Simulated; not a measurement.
```cif
data_lup
_symmetry_space_group_name_H-M 'Fm-3m'
_symmetry_Int_Tables_number 225
_cell_length_a 5.3909
_cell_length_b 5.3909
_cell_length_c 5.3909
_cell_angle_alpha 90.000
_cell_angle_beta 90.000
_cell_angle_gamma 90.000
_cell_volume 156.67
loop_
_atom_site_label
_atom_site_type_symbol
_atom_site_symmetry_multiplicity
_atom_site_Wyckoff_symbol
_atom_site_fract_x
_atom_site_fract_y
_atom_site_fract_z
_atom_site_occupancy
Lu1 Lu 4 a 0.00000 0.00000 0.00000 1
P1 P 4 b 0.50000 0.00000 0.00000 1
_calc_subject 'LuP (Fm-3m): from the cell to its phonons'
_calc_method 'DFT LDA, scalar-relativistic, plane waves, PAW'
_calc_program 'unnamed code'
_calc_settings_of_one_run 'cutoff 420 eV, 12×12×12 k-mesh, 4×4×4 q-mesh, Methfessel-Paxton occupations, smearing width 0.15 eV'
_calc_cost '2 runs, 11 min in all on 4 threads of Arm Neoverse N1, shared host (the runs of this entry)'
_calc_notes 'With no gap, or one that is small against the smearing, the frequencies hang on the k mesh and the smearing, most of all near Kohn anomalies. Spin-orbit coupling is left out, which can matter for the heavy elements here. These are harmonic frequencies at zero temperature: anharmonic shifts, linewidths and thermal expansion are left out.'
_calc_space_group_within_0p01_a 'Fm-3m'
_calc_volume_per_atom '19.6 Å³'
_calc_electronic_character 'no gap on this mesh'
_calc_highest_optical_mode_at_the_zone_centre_no_lo_to_term '266 cm⁻¹'
_calc_lowest_optical_zone_centre_mode '266 cm⁻¹'
_calc_lowest_mode_on_the_q_mesh_acoustic_modes_at_gamma_apart '63.7 cm⁻¹'
_calc_highest_frequency_on_the_path_or_at_a_solved_wavevector '334 cm⁻¹'
_calc_zero_point_energy_per_atom '37.6 meV'
_calc_heat_capacity_at_300_k '22.7 J/(mol atoms K)'
_calc_vibrational_entropy_at_300_k '30.5 J/(mol atoms K)'
_calc_debye_temperature_second_moment '417 K'
_calc_imaginary_modes_on_the_4x4x4_q_mesh 'none'
```

[Logs are printed without paths, hosts, clocks, repeated set-up lines and the standing remarks that a program may print on its own settings, such as how far it seeks lower states.]

[Hosts, paths, dates, database ids (printed as entryN), source tags and the programs' standing remarks are cut or masked in the printed files.]
